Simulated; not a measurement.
# GaSb (F-43m) at temperature and pressure, part 2 of 3

Aim: how pressure changes the thermal expansion of GaSb.

DFT RPBE, scalar-relativistic, plane waves, PAW.

So far. Step 2 (Probe on a coarse mesh): The start is under 3.9 GPa at this level and looks like an insulator or semiconductor on this mesh. Step 5 (Tight relaxation): The residual pressure is 0.0069 GPa, small enough for phonons.

The database entry behind the starting cell differs from later determinations by our own check (about 0.4 % long), so it need not match the best structure at ambient conditions.

### 6. An input with a fault

This input was changed on purpose, to see how the program answers.

The input, input.yaml:

```yaml
crystal:
  lattice:
    - [0.0, 3.1417543317, 3.1417543317]
    - [3.1417543317, 0.0, 3.1417543317]
    - [3.1417543317, 3.1417543317, 0.0]
  atoms:
    - { symbol: Ga, position: [0.0, 0.0, 0.0] }
    - { symbol: Sb, position: [0.25, 0.25, 0.25] }
kpoints:
  mp_grid: { grid: [12, 12, 12] }
hamiltonian:
  xc: rpbe
scf:
  occupations: { method: methfessel_paxton, width: 0.2 }
  lower_state_search: "off"
  max_iter: 80
output:
  eigenvalues: true
phonons:
  supercell: [2, 2, 2]
  qmesh: [4, 4, 4]
  thermal_expansion: {}
```

Command:

```console
$ dft run input.yaml --threads 8 --pin off --max-ram 16384MiB --backend cpu --events-out ev --progress --plain --runs-dir out
```

Numbers of over 12 decimals in the logs are rounded to 6 here.

Log:

```text
Error: invalid value for `phonons.qmesh`: set beside supercell — each asks for the run's force constants: supercell solves them in one diagonal repeat, and qmesh at the wavevectors of a mesh, each in its own smallest supercell; remove one of the two (the mesh that the density of states and the thermodynamic sums are integrated on is interpolated_qmesh)
```

Wall time 0.02 s (8 threads of Arm Neoverse V1, shared host); peak memory 0.031 GiB.

The input was rejected at the start.

The program's message: “Error: invalid value for `phonons.qmesh`: set beside supercell — each asks for the run's force constants: supercell solves them in one diagonal repeat, and qmesh at the wavevectors of a mesh, each in …”

The fault put into the input: a supercell and a q mesh together.

### 7. Relaxation under pressure, pressure 5 GPa

The study at pressure needs a start near its own equilibrium, so the cell is first relaxed to that pressure.

input.yaml, the sections that differ from step 6:

```yaml
scf:
  occupations: { method: methfessel_paxton, width: 0.2 }
  lower_state_search: "off"
output:
  forces: true
  stress: true
  eigenvalues: true
relax:
  adjacent_minimum: "off"
  f_tol: 0.001
  max_steps: 60
  cell: { stress_tol: 0.05, p_target: 5.0 }
# crystal, kpoints, hamiltonian: as in step 6
# phonons: removed
```

Log:

```text
[...]
Crystal: 2 atoms, lattice volume = 62.022 Å³
Basis set: ecut = 420 eV, 1243 PW (Γ), exchange–correlation on 60×60×60 points (8 copies of the dense FFT grid, shifted against one another)
Bands: 18, of which v1, the nominal top of the filled ones, is band 14 counted from 1 (13 counted from 0)
Symmetry: 24 space group operations
[...]
k-points: 72 of 1728 (time reversal used)
[...]
k-point 71: bands = [... 10 lower, -0.9550, 1.3419, 4.6493, 4.8744, 11.8448, 12.4768, 12.5605, 12.8888]
--- Relaxed structure (4 steps of the walk, 4 accepted, 1 SCFs on fresh bases) ---
[...]
cell:  # Å, volume = 56.2420 Å³
    - [0, 3.040957, 3.040957]
    - [3.040957, 0, 3.040957]
    - [3.040957, 3.040957, 0]
  atoms:
    - { symbol: Ga, position: [0, 0, 0] }
    - { symbol: Sb, position: [0.25, 0.25, 0.25] }
[key lines of the parts left out:]
SCF converged after 6 iterations
Free energy (F): -10282.091830 eV
Fermi energy:    8.114278 eV
P = ⅓ Tr σ = 4.9732 GPa (49.732 kbar)
```

Run time: 7.3 s. Hardware: 8 threads; peak memory 0.52 GiB.

The steps of the relaxation:

```csv
step,energy less that of the first step (eV),largest force component (eV/Å),pressure (GPa),volume (Å³)
1,0.0000,0.0000,0.01,62.02
2,0.1995,0.0000,8.65,53.39
3,0.0665,0.0000,4.45,56.72
4,0.0804,0.0000,4.97,56.24
5*,0.0819,0.0000,4.97,56.24
```

Relaxation steps marked * repeat the geometry before them on a plane-wave basis chosen anew for their cell, so energy and pressure can jump there.

The run keeps the 24 symmetry operations that it works with, so distortions that break them were not tested.

| conventional cell, symmetrised | before | after | change |
| --- | --- | --- | --- |
| a (Å) | 6.284 | 6.082 | -3.2 % |
| b (Å) | 6.284 | 6.082 | -3.2 % |
| c (Å) | 6.284 | 6.082 | -3.2 % |
| volume (Å³/atom) | 31.01 | 28.12 | -9.3 % |

Final coordinates:

```xyz
2
Lattice="0.0000 3.0410 3.0410 3.0410 0.0000 3.0410 3.0410 3.0410 0.0000" Properties=species:S:1:pos:R:3 pbc="T T T"
Ga    0.0000    0.0000    0.0000
Sb    1.5205    1.5205    1.5205
```

This step gave:

- pressure: 4.973 GPa
- volume per atom: 28.12 Å³/atom
- gap on the k-mesh: 0.2603 eV

The cell shrank by 9.3 % in volume.

### 8. The quasi-harmonic study

Thermal expansion follows from how the free energy of the vibrations (and of the electrons in a metal) changes with strain, so the program makes strained cells, their phonons and a fit in one run.

The input, input.yaml:

```yaml
crystal:
  lattice:
    - [0.0, 3.0409566861, 3.0409566861]
    - [3.0409566861, 0.0, 3.0409566861]
    - [3.0409566861, 3.0409566861, 0.0]
  atoms:
    - { symbol: Ga, position: [0.0, 0.0, 0.0] }
    - { symbol: Sb, position: [0.25, 0.25, 0.25] }
kpoints:
  mp_grid: { grid: [12, 12, 12] }
hamiltonian:
  xc: rpbe
scf:
  occupations: { method: fixed }
  lower_state_search: "off"
output:
  eigenvalues: true
phonons:
  method: dfpt
  qmesh: [4, 4, 4]
  temperatures: { t_max: 800.0, t_step: 50 }
  thermal_expansion: { pressure: 5.0 }
```

Log:

```text
Warning: phonons: the dynamical matrix that this run interpolates holds no multipole term above the dipole-dipole one, and a site of this crystal is no centre of inversion, so its interpolated transverse optical and acoustic branches and sound speeds can stay off near Gamma, and the density of states and the thermodynamics with them. What a run solves at a wave vector of phonons.qpoints, Gamma apart, where the deck admits one, is free of this, and under fd what a larger phonons.supercell samples
[...]
Crystal: 2 atoms, lattice volume = 56.242 Å³
Basis set: ecut = 487.2 eV, 1363 PW (Γ), exchange–correlation on 64×64×64 points (8 copies of the dense FFT grid, shifted against one another)
Bands: 18, of which v1, the nominal top of the filled ones, is band 14 counted from 1 (13 counted from 0)
Symmetry: 24 space group operations
[...]
k-points: 72 of 1728 (time reversal used)
[...]
SCF iter   1: F=—  HF=-10282.096512 eV  |F-HF|=—  |Δ(HF+E_count)|=         —  Δρ=3.10e-3  dr2=2.12e-3  ethr=1.77e-3  ⟨swp⟩=5.0  Hψ=5635  notcnv=0  defer=123
[...]
SCF iter   9: F=-10282.094904 eV  HF=-10282.094904 eV  |F-HF|=7.28e-12  |Δ(HF+E_count)|=  1.11e-10  Δρ=4.80e-8  dr2=1.34e-12  ethr=1.00e-12  ⟨swp⟩=6.9  Hψ=8517  notcnv=0
SCF 1 converged in 9 iterations: F = -10282.094904 eV  dr2 = 1.34e-12
[...]
relax step   1: F+E_penalty+E_count = -10282.09490399 eV  Δ(F+E_penalty+E_count) = +0.000e0 eV  max|allowed force component| = 1.573e-16 eV/Å  Δτ_max = 0.0000 Å  (9 SCF iters, accepted)
SCF converged after 9 iterations
Free energy (F): -10282.094904 eV
[...]
Internal energy: -10282.094904 eV  (E = F + TS)
E sigma→0 (E₀):  -10282.094904 eV
Fermi energy:    8.050769 eV
[...]
--- Stress (GPa, compression-positive) ---
        4.973206      -0.000000      -0.000000
       -0.000000       4.973206       0.000000
        0.000000       0.000000       4.973206
  P = ⅓ Tr σ = 4.9732 GPa (49.732 kbar)
--- Band table (eV; the first three rows and the last of 72) ---
  k-point 0: bands = [... 10 lower, -3.5187, 8.0508, 8.0508, 8.0508, 8.3121, 10.8486, 10.8486, 10.8486]
  k-point 1: bands = [... 10 lower, -3.4456, 6.8107, 7.9242, 7.9242, 9.0894, 11.0222, 11.0222, 11.1432]
  k-point 2: bands = [... 10 lower, -3.2306, 5.3822, 7.6386, 7.6386, 9.1879, 11.4029, 11.4029, 12.1299]
  k-point 71: bands = [... 10 lower, -0.9547, 1.3422, 4.6491, 4.8742, 11.8448, 12.4762, 12.5603, 12.8885]
── thermal expansion: 3 new cells, 3 in all ──
thermal expansion: relaxation of cell 2
thermal expansion: relaxation of cell 3
── thermal expansion: 2 new cells, 5 in all ──
thermal expansion: relaxation of cell 4
thermal expansion: electrons of cell 4
thermal expansion: phonons of cell 4
thermal expansion: relaxation of cell 5
thermal expansion: electrons of cell 1
thermal expansion: electrons of cell 2
thermal expansion: electrons of cell 3
thermal expansion: electrons of cell 5
thermal expansion: phonons of cell 5
── thermal expansion: 5 new cells, 10 in all ──
thermal expansion: relaxation of cell 6
thermal expansion: relaxation of cell 7
thermal expansion: relaxation of cell 8
thermal expansion: relaxation of cell 9
thermal expansion: relaxation of cell 10
thermal expansion: electrons of cell 6
thermal expansion: electrons of cell 7
thermal expansion: electrons of cell 8
thermal expansion: electrons of cell 9
thermal expansion: electrons of cell 10
thermal expansion: phonons of cell 6
thermal expansion: phonons of cell 7
--- Relaxed structure (1 steps of the walk, 1 accepted, 0 SCFs on fresh bases) ---
  F+E_penalty+E_count = -10282.09490399 eV   max|allowed force component| = 1.573e-16 eV/Å
  atoms:
    - { symbol: Ga, position: [0.0, 0.0, 0.0] }
    - { symbol: Sb, position: [0.25, 0.25, 0.25] }
--- Thermal expansion: 10 cells in 3 rounds, 5 GPa ---
  no lower state was looked for at cell 4: scf.lower_state_search: off
  without vibrations: a 4.29995, b 4.29995, c 4.29995 Å, V 56.2182 Å³, B 63.09 GPa
  at 0 K: a 4.30384, b 4.30384, c 4.30384 Å, V 56.3706 Å³, B 62.53 GPa
  zero-point expansion: a +0.090, b +0.090, c +0.090, V +0.271 %
      T/K        a/Å        b/Å        c/Å       V/Å³ | expansion of a, b, c, V (1e-6/K)   | that of V in the mean from 25 °C | C_P, C_V (J/mol K of the cell) | B_T, B_S (GPa)
     0.00    4.30384    4.30384    4.30384    56.3706 |    0.00    0.00    0.00    0.00 |    6.64 |     0.000     0.000 |    62.53    62.53
   100.00    4.30374    4.30374    4.30374    56.3666 |    1.52    1.52    1.52    4.57 |   10.36 |    33.842    33.838 |    62.12    62.13
   200.00    4.30496    4.30496    4.30496    56.4149 |    3.69    3.69    3.69   11.08 |   12.20 |    44.659    44.608 |    61.35    61.42
   298.15    4.30668    4.30668    4.30668    56.4825 |    4.35    4.35    4.35   13.04 |       - |    47.482    47.377 |    60.55    60.68
   350.00    4.30768    4.30768    4.30768    56.5216 |    4.54    4.54    4.54   13.61 |   13.34 |    48.177    48.044 |    60.13    60.29
   450.00    4.30969    4.30969    4.30969    56.6008 |    4.79    4.79    4.79   14.36 |   13.80 |    48.949    48.761 |    59.31    59.54
   550.00    4.31179    4.31179    4.31179    56.6838 |    4.97    4.97    4.97   14.92 |   14.15 |    49.381    49.136 |    58.50    58.79
   650.00    4.31398    4.31398    4.31398    56.7699 |    5.14    5.14    5.14   15.41 |   14.46 |    49.666    49.362 |    57.69    58.04
   750.00    4.31622    4.31622    4.31622    56.8587 |    5.29    5.29    5.29   15.86 |   14.74 |    49.883    49.515 |    56.88    57.31
   800.00    4.31737    4.31737    4.31737    56.9041 |    5.36    5.36    5.36   16.08 |   14.87 |    49.978    49.577 |    56.49    56.94
  the static fit leaves 0.001 meV an atom of the energies and, of the stresses, 0.000 GPa of each cell's largest along a strain (root mean squares over the cells), whose Pulay part it has at -0.023 GPa
  vibrations' free energy: its fit passes through its cells
  the electrons' free energy at temperature is in it; its fit leaves 0.0001 meV an atom at the most
  free energies summed between the sampled wave vectors
  estimated error of the fitted expansion in any direction: up to 0.017e-6/K, at 500 K, with few degrees of freedom (an estimate, not a bound: it was exceeded on models of known expansion)
  by sums over the sampled wave vectors an expansion of the volume parts by up to 1.40e-6/K
  by a static energy of one degree less an expansion of the volume parts by up to 0.01e-6/K
  band gaps on the cells' k-points are 0.039 to 0.481 eV
```

Wall time 32 min (8 threads); peak memory 4.9 GiB; 4.1 h of CPU time.

This step gave:

```
gap on the k-mesh                                : 0.2613 eV
volume expansion coefficient at 298 K            : 13.04 1e-6/K
C_P at 298 K                                     : 23.74 J/mol-atom/K
entropy at 298 K                                 : 38.55 J/mol-atom/K
isothermal bulk modulus at 298 K                 : 60.55 GPa
Grüneisen parameter at 298 K                     : 0.5669
volume at 298 K                                  : 28.24 Å³/atom
principal linear expansion coefficients at 298 K : 4.347, 4.347, 4.347 1e-6/K
```

Strained cells of the study; zero-point energy where phonons were solved; the pressures are stresses at a fixed cutoff and can carry an offset from the finite basis. Expansion cells, by row:

```csv
cell,|a| (Å),|b| (Å),|c| (Å),V (Å³/atom),E - E_lowest (meV/atom),"pressure, compression positive (GPa)",gap (eV),zero-point energy (meV/atom)
1,4.301,4.301,4.301,28.12,22.43,4.95,0.2613,-
2,4.335,4.335,4.335,28.8,4.409,3.521,0.09056,-
3,4.266,4.266,4.266,27.46,46.26,6.535,0.4352,-
4,4.3,4.3,4.3,28.12,22.6,4.963,0.2627,27.53
5,4.322,4.322,4.322,28.54,10.63,4.05,0.1555,27.09
6,4.31,4.31,4.31,28.31,16.74,4.53,0.2125,27.32
7,4.33,4.33,4.33,28.71,6.466,3.702,0.1129,26.91
8,4.258,4.258,4.258,27.29,53.46,6.975,0.4809,-
9,4.279,4.279,4.279,27.7,36.85,5.937,0.3712,-
10,4.346,4.346,4.346,29.01,0,3.113,0.03894,-
```

Quasi-harmonic; a, b, c are the run's own cell vectors. Expansion, by row:

| T (K) | a (Å) | b (Å) | c (Å) | alpha (deg) | beta (deg) | gamma (deg) | cell volume (Å³/cell) | alpha_a (1e-6/K) | alpha_b (1e-6/K) | alpha_c (1e-6/K) | alpha_V (1e-6/K) | C_P (J/mol-atom/K) | C_V (J/mol-atom/K) | S (J/mol-atom/K) | B_T (GPa) | B_S (GPa) | Grueneisen | extrapolation | fit error (1e-6/K) |
| --- | --- | --- | --- | --- | --- | --- | --- | --- | --- | --- | --- | --- | --- | --- | --- | --- | --- | --- | --- |
| 0 | 4.304 | 4.304 | 4.304 | 60 | 60 | 60 | 56.37 | 0 | 0 | 0 | 0 | 0 | 0 | 0 | 62.53 | 62.53 | - | 0 | 0 |
| 50 | 4.304 | 4.304 | 4.304 | 60 | 60 | 60 | 56.36 | -0.95 | -0.95 | -0.95 | -2.84 | 9.284 | 9.283 | 6.446 | 62.42 | 62.43 | -0.324 | 0 | 0 |
| 100 | 4.304 | 4.304 | 4.304 | 60 | 60 | 60 | 56.37 | 1.52 | 1.52 | 1.52 | 4.57 | 16.92 | 16.92 | 15.47 | 62.12 | 62.13 | 0.285 | 0 | 0 |
| 150 | 4.304 | 4.304 | 4.304 | 60 | 60 | 60 | 56.39 | 2.97 | 2.97 | 2.97 | 8.92 | 20.61 | 20.6 | 23.12 | 61.75 | 61.79 | 0.454 | 0 | 0 |
| 200 | 4.305 | 4.305 | 4.305 | 60 | 60 | 60 | 56.41 | 3.69 | 3.69 | 3.69 | 11.08 | 22.33 | 22.3 | 29.32 | 61.35 | 61.42 | 0.518 | 0 | 0.01 |
| 250 | 4.306 | 4.306 | 4.306 | 60 | 60 | 60 | 56.45 | 4.1 | 4.1 | 4.1 | 12.3 | 23.23 | 23.19 | 34.41 | 60.94 | 61.05 | 0.549 | 0 | 0.01 |
| 298.1 | 4.307 | 4.307 | 4.307 | 60 | 60 | 60 | 56.48 | 4.35 | 4.35 | 4.35 | 13.04 | 23.74 | 23.69 | 38.55 | 60.55 | 60.68 | 0.567 | 0 | 0.01 |
| 300 | 4.307 | 4.307 | 4.307 | 60 | 60 | 60 | 56.48 | 4.35 | 4.35 | 4.35 | 13.06 | 23.76 | 23.7 | 38.69 | 60.54 | 60.67 | 0.567 | 0 | 0.01 |
| 350 | 4.308 | 4.308 | 4.308 | 60 | 60 | 60 | 56.52 | 4.54 | 4.54 | 4.54 | 13.61 | 24.09 | 24.02 | 42.38 | 60.13 | 60.29 | 0.58 | 0 | 0.01 |
| 400 | 4.309 | 4.309 | 4.309 | 60 | 60 | 60 | 56.56 | 4.67 | 4.67 | 4.67 | 14.02 | 24.31 | 24.23 | 45.61 | 59.72 | 59.91 | 0.589 | 0 | 0.01 |
| 450 | 4.31 | 4.31 | 4.31 | 60 | 60 | 60 | 56.6 | 4.79 | 4.79 | 4.79 | 14.36 | 24.48 | 24.38 | 48.49 | 59.31 | 59.54 | 0.596 | 0 | 0.02 |
| 500 | 4.311 | 4.311 | 4.311 | 60 | 60 | 60 | 56.64 | 4.89 | 4.89 | 4.89 | 14.66 | 24.6 | 24.49 | 51.07 | 58.9 | 59.16 | 0.601 | 0 | 0.02 |
| 550 | 4.312 | 4.312 | 4.312 | 60 | 60 | 60 | 56.68 | 4.97 | 4.97 | 4.97 | 14.92 | 24.69 | 24.57 | 53.42 | 58.5 | 58.79 | 0.607 | 0 | 0.02 |
| 600 | 4.313 | 4.313 | 4.313 | 60 | 60 | 60 | 56.73 | 5.06 | 5.06 | 5.06 | 15.17 | 24.77 | 24.63 | 55.57 | 58.09 | 58.41 | 0.611 | 0 | 0.02 |
| 650 | 4.314 | 4.314 | 4.314 | 60 | 60 | 60 | 56.77 | 5.14 | 5.14 | 5.14 | 15.41 | 24.83 | 24.68 | 57.56 | 57.69 | 58.04 | 0.616 | 0 | 0.01 |
| 700 | 4.315 | 4.315 | 4.315 | 60 | 60 | 60 | 56.81 | 5.21 | 5.21 | 5.21 | 15.64 | 24.89 | 24.72 | 59.4 | 57.29 | 57.67 | 0.62 | 0 | 0.01 |
| 750 | 4.316 | 4.316 | 4.316 | 60 | 60 | 60 | 56.86 | 5.29 | 5.29 | 5.29 | 15.86 | 24.94 | 24.76 | 61.12 | 56.88 | 57.31 | 0.624 | 0 | 0.01 |
| 800 | 4.317 | 4.317 | 4.317 | 60 | 60 | 60 | 56.9 | 5.36 | 5.36 | 5.36 | 16.08 | 24.99 | 24.79 | 62.73 | 56.49 | 56.94 | 0.628 | 0 | 0.01 |

Table of expansion coefficient by temperature; values in 1e-6/K:

```csv
temperature (K),volume,principal 1
0,0,0
50,-2.84,-0.95
100,4.57,1.52
150,8.92,2.97
200,11.1,3.69
250,12.3,4.1
298,13.0,4.35
300,13.1,4.35
350,13.6,4.54
400,14.0,4.67
450,14.4,4.79
500,14.7,4.89
550,14.9,4.97
600,15.2,5.06
650,15.4,5.14
700,15.6,5.21
750,15.9,5.29
800,16.1,5.36
```

At 298 K the volume expansion is 13.0 × 10⁻⁶/K and B_T is 60.6 GPa. The program raised the cutoff to 487.2 eV by itself: with no cutoff typed, the study takes about 1.16 times the default for its relaxations and scales it with the volume for the phonons.

### 9. Relaxation under pressure, pressure 20 GPa

The study at pressure needs a start near its own equilibrium, so the cell is first relaxed to that pressure.

The input, input.yaml:

```yaml
crystal:
  lattice:
    - [0.0, 3.1417543317, 3.1417543317]
    - [3.1417543317, 0.0, 3.1417543317]
    - [3.1417543317, 3.1417543317, 0.0]
  atoms:
    - { symbol: Ga, position: [0.0, 0.0, 0.0] }
    - { symbol: Sb, position: [0.25, 0.25, 0.25] }
kpoints:
  mp_grid: { grid: [12, 12, 12] }
hamiltonian:
  xc: rpbe
scf:
  occupations: { method: methfessel_paxton, width: 0.2 }
  lower_state_search: "off"
output:
  forces: true
  stress: true
  eigenvalues: true
relax:
  adjacent_minimum: "off"
  f_tol: 0.001
  max_steps: 60
  cell: { stress_tol: 0.05, p_target: 20.0 }
```

Log:

```text
[...]
Crystal: 2 atoms, lattice volume = 62.022 Å³
Basis set: ecut = 420 eV, 1243 PW (Γ), exchange–correlation on 60×60×60 points (8 copies of the dense FFT grid, shifted against one another)
Bands: 18, of which v1, the nominal top of the filled ones, is band 14 counted from 1 (13 counted from 0)
Symmetry: 24 space group operations
[...]
k-points: 72 of 1728 (time reversal used)
[...]
k-point 71: bands = [... 10 lower, 0.9236, 2.9650, 6.1935, 6.4413, 14.8465, 14.9128, 15.2333, 15.3524]
--- Relaxed structure (6 steps of the walk, 6 accepted, 2 SCFs on fresh bases) ---
[...]
cell:  # Å, volume = 47.6159 Å³
    - [0, 2.876784, 2.876784]
    - [2.876784, 0, 2.876784]
    - [2.876784, 2.876784, 0]
  atoms:
    - { symbol: Ga, position: [0, 0, 0] }
    - { symbol: Sb, position: [0.25, 0.25, 0.25] }
[key lines of the parts left out:]
SCF converged after 5 iterations
Free energy (F): -10281.475220 eV
Fermi energy:    10.760919 eV
P = ⅓ Tr σ = 19.9989 GPa (199.989 kbar)
```

Elapsed: 11 s, on 8 threads; peak memory 0.53 GiB.

Relaxation path:

| step | energy less that of the first step (eV) | largest force component (eV/Å) | pressure (GPa) | volume (Å³) |
| --- | --- | --- | --- | --- |
| 1 | 0.0000 | 0.0000 | 0.01 | 62.02 |
| 2 | 0.1995 | 0.0000 | 8.65 | 53.39 |
| 3 | 0.9830 | 0.0000 | 25.81 | 45.59 |
| 4 | 0.6530 | 0.0000 | 19.15 | 47.96 |
| 5 | 0.6916 | 0.0000 | 19.95 | 47.65 |
| 6* | 0.6948 | 0.0000 | 19.92 | 47.65 |
| 7 | 0.6985 | 0.0000 | 20.00 | 47.62 |
| 8* | 0.6985 | 0.0000 | 20.00 | 47.62 |

Relaxation steps marked * repeat the geometry before them on a plane-wave basis chosen anew for their cell, so energy and pressure can jump there.

The run keeps the 24 symmetry operations that it works with, so distortions that break them were not tested.

| conventional cell, symmetrised | before | after | change |
| --- | --- | --- | --- |
| a (Å) | 6.284 | 5.754 | -8.4 % |
| b (Å) | 6.284 | 5.754 | -8.4 % |
| c (Å) | 6.284 | 5.754 | -8.4 % |
| volume (Å³/atom) | 31.01 | 23.81 | -23.2 % |

The relaxed structure:

```xyz
2
Lattice="0.0000 2.8768 2.8768 2.8768 0.0000 2.8768 2.8768 2.8768 0.0000" Properties=species:S:1:pos:R:3 pbc="T T T"
Ga    0.0000    0.0000    0.0000
Sb    1.4384    1.4384    1.4384
```

This step gave:

| Quantity | Value |
| --- | --- |
| pressure | 20.00 GPa |
| volume per atom | 23.81 Å³/atom |
| gap on the k-mesh | 0.6153 eV |

The cell shrank by 23.2 % in volume.

[end of part 2 of 3]

[Logs are printed without paths, hosts, clocks, repeated set-up lines and the standing remarks that a program may print on its own settings, such as how far it seeks lower states.]

[Hosts, paths, dates, database ids (printed as entryN), source tags and the programs' standing remarks are cut or masked in the printed files.]

[A step with changed settings may run another functional than the one named; its input shows which.]

[Pressures of single members of a volume series are the stress at the run's cutoff; with an incomplete basis they can lie off −dE/dV of the same runs, and they are not shown converged.]
